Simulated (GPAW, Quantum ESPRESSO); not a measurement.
Consider TiS2 (P-3m1).

```xyz
3
Lattice="3.4120 0.0000 0.0000 -1.7060 2.9549 0.0000 0.0000 0.0000 5.6950" Properties=species:S:1:pos:R:3 pbc="T T T"
Ti    0.0000    0.0000    0.0000
S     1.7060    0.9850    4.2713
S     0.0000    1.9699    1.4238
```

Absorber: atom 1, with 6 S at 2.43 Å (octahedral, site symmetry -3m). Method: Quantum ESPRESSO XSpectra, LDA, excited-electron core hole (neutral cell), 12-atom cell with 6.6 Å between holes, 6×6×6 k points, dipole transitions, Lorentzian half width 0.3 eV up to 4 eV, rising linearly to 2.5 eV at 25 eV.

The database entry behind the starting cell is an old determination (1949), so it need not match the best structure at ambient conditions.

Question: What does the Ti L₃ edge look like?

Main maxima up to 30 eV above the zero (height): 0.3 eV (6.51), 2.5 eV (4.49) and 9.4 eV (0.60). At an L edge the dipole rule selects empty d (and weakly s) states on the absorber, and the strong line at the onset measures the empty part of its d band. 2p–3d multiplets, which reshape such L edges, aren't in a one-electron spectrum. The total-energy difference is 456.11 eV. Two terms are added: -1.48 eV, since the hole is spin-paired here and a spin-polarised one costs that much less in the free atom (computed apart); −2.13 eV, a third of the tabulated L₂–L₃ splitting, since the scalar-relativistic hole is their mean. The photon energy is then 452.50 eV. The tabulated edge of the element is 453.8 eV. The functional leaves an error of a few eV in such absolute values.

The Ti L₃ spectrum (energy from the energy zero of the input (xe0, at the border of filled and empty states); intensity scaled to a mean of 1 over the first 20 eV; the points at xe0, where the cut of filled states can leave a spike, are interpolated; polarised curves are means over the symmetry-equivalent atoms):

| E (eV) | isotropic | ε ⊥ c | ε ∥ c |
| --- | --- | --- | --- |
| -2.0 | 0.19 | 0.19 | 0.19 |
| -1.5 | 0.29 | 0.29 | 0.28 |
| -1.0 | 0.51 | 0.51 | 0.50 |
| -0.5 | 1.17 | 1.16 | 1.18 |
| 0.0 | 4.40 | 4.34 | 4.52 |
| 0.5 | 5.84 | 6.04 | 5.44 |
| 1.0 | 4.23 | 4.80 | 3.09 |
| 1.5 | 3.05 | 3.06 | 3.03 |
| 2.0 | 3.00 | 2.81 | 3.38 |
| 2.5 | 4.48 | 4.15 | 5.15 |
| 3.0 | 2.32 | 2.19 | 2.58 |
| 3.5 | 1.02 | 1.00 | 1.05 |
| 4.0 | 0.56 | 0.55 | 0.58 |
| 4.5 | 0.32 | 0.32 | 0.34 |
| 5.0 | 0.25 | 0.25 | 0.25 |
| 5.5 | 0.23 | 0.23 | 0.22 |
| 6.0 | 0.24 | 0.24 | 0.23 |
| 6.5 | 0.28 | 0.30 | 0.26 |
| 7.0 | 0.35 | 0.37 | 0.31 |
| 7.5 | 0.42 | 0.44 | 0.37 |
| 8.0 | 0.48 | 0.51 | 0.44 |
| 8.5 | 0.53 | 0.56 | 0.49 |
| 9.0 | 0.58 | 0.60 | 0.54 |
| 9.5 | 0.59 | 0.60 | 0.57 |
| 10.0 | 0.56 | 0.56 | 0.56 |
| 10.5 | 0.53 | 0.52 | 0.55 |
| 11.0 | 0.50 | 0.49 | 0.52 |
| 11.5 | 0.49 | 0.48 | 0.50 |
| 12.0 | 0.46 | 0.46 | 0.47 |
| 12.5 | 0.43 | 0.43 | 0.43 |
| 13.0 | 0.40 | 0.41 | 0.39 |
| 13.5 | 0.38 | 0.38 | 0.37 |
| 14.0 | 0.36 | 0.36 | 0.35 |
| 14.5 | 0.35 | 0.35 | 0.34 |
| 15.0 | 0.34 | 0.34 | 0.34 |
| 15.5 | 0.34 | 0.34 | 0.34 |
| 16.0 | 0.34 | 0.34 | 0.34 |
| 16.5 | 0.34 | 0.33 | 0.34 |
| 17.0 | 0.34 | 0.34 | 0.34 |
| 17.5 | 0.34 | 0.34 | 0.34 |
| 18.0 | 0.34 | 0.34 | 0.35 |
| 18.5 | 0.35 | 0.35 | 0.35 |
| 19.0 | 0.36 | 0.35 | 0.36 |
| 19.5 | 0.36 | 0.36 | 0.37 |
| 20.0 | 0.37 | 0.37 | 0.38 |
| 20.5 | 0.39 | 0.38 | 0.39 |
| 21.0 | 0.39 | 0.39 | 0.40 |
| 21.5 | 0.40 | 0.40 | 0.41 |
| 22.0 | 0.41 | 0.41 | 0.41 |
| 22.5 | 0.41 | 0.41 | 0.41 |
| 23.0 | 0.41 | 0.41 | 0.41 |
| 23.5 | 0.41 | 0.42 | 0.41 |
| 24.0 | 0.42 | 0.42 | 0.41 |
| 24.5 | 0.42 | 0.42 | 0.41 |
| 25.0 | 0.42 | 0.43 | 0.42 |
| 25.5 | 0.43 | 0.43 | 0.42 |
| 26.0 | 0.43 | 0.44 | 0.43 |
| 26.5 | 0.44 | 0.44 | 0.43 |
| 27.0 | 0.44 | 0.45 | 0.44 |
| 27.5 | 0.45 | 0.45 | 0.44 |
| 28.0 | 0.45 | 0.45 | 0.45 |
| 28.5 | 0.45 | 0.45 | 0.45 |
| 29.0 | 0.45 | 0.45 | 0.45 |
| 29.5 | 0.45 | 0.45 | 0.45 |
| 30.0 | 0.45 | 0.45 | 0.46 |
| 30.5 | 0.45 | 0.45 | 0.46 |
| 31.0 | 0.46 | 0.45 | 0.47 |
| 31.5 | 0.46 | 0.46 | 0.47 |
| 32.0 | 0.47 | 0.47 | 0.48 |

One-electron theory leaves out the 2p–3d multiplets that shape measured L edges of 3d elements, and the L₂ edge isn't added. The unit cell's mesh shows no gap over 0.35 eV. That is right for a metallic compound; for a small-gap or correlated insulator it would be the fault of the functional or of the assumed magnetic order, and the hole would be screened too well. The structure is a published determination, not relaxed.

Run times and hardware (LDA, TiS2, cutoff 40 Ry), on shared hosts:

| program | run | atoms | k-mesh | core hole | hardware | wall time |
| --- | --- | --- | --- | --- | --- | --- |
| Quantum ESPRESSO's pw.x | SCF | 3 | 9×9×5 | – | 4 MPI ranks of Arm Neoverse V1 | 5.7 s |
| Quantum ESPRESSO's pw.x | SCF | 12 | 5×5×5 | XCH | 4 MPI ranks of Arm Neoverse V1 | 2.6 min |
| Quantum ESPRESSO's xspectra.x | a stored spectrum broadened anew | 12 | 6×6×6 | XCH | 1 thread of Arm Neoverse V1 | 26 s |

Each time is that of one step. Some steps read the files of earlier runs, which need not all be listed here.

[Banner, clock and machine lines of the logs are left out without a mark of their own.]

[Logs are printed without paths, hosts, clocks, repeated set-up lines and the standing remarks that a program may print on its own settings, such as how far it seeks lower states.]

[Hosts, paths, dates, database ids (printed as entryN), source tags and the programs' standing remarks are cut or masked in the printed files.]

[Lists of maxima count a maximum above −3 eV only where it reaches 4 % of the highest in the window and stands out from its surroundings by 2 % of it (1.5 % where it reaches 55 %); shoulders and weaker maxima are passed over, and of the rest the first, up to two pre-edge ones and the few strongest are named.]

[This study's Quantum ESPRESSO runs used version 7.5.]
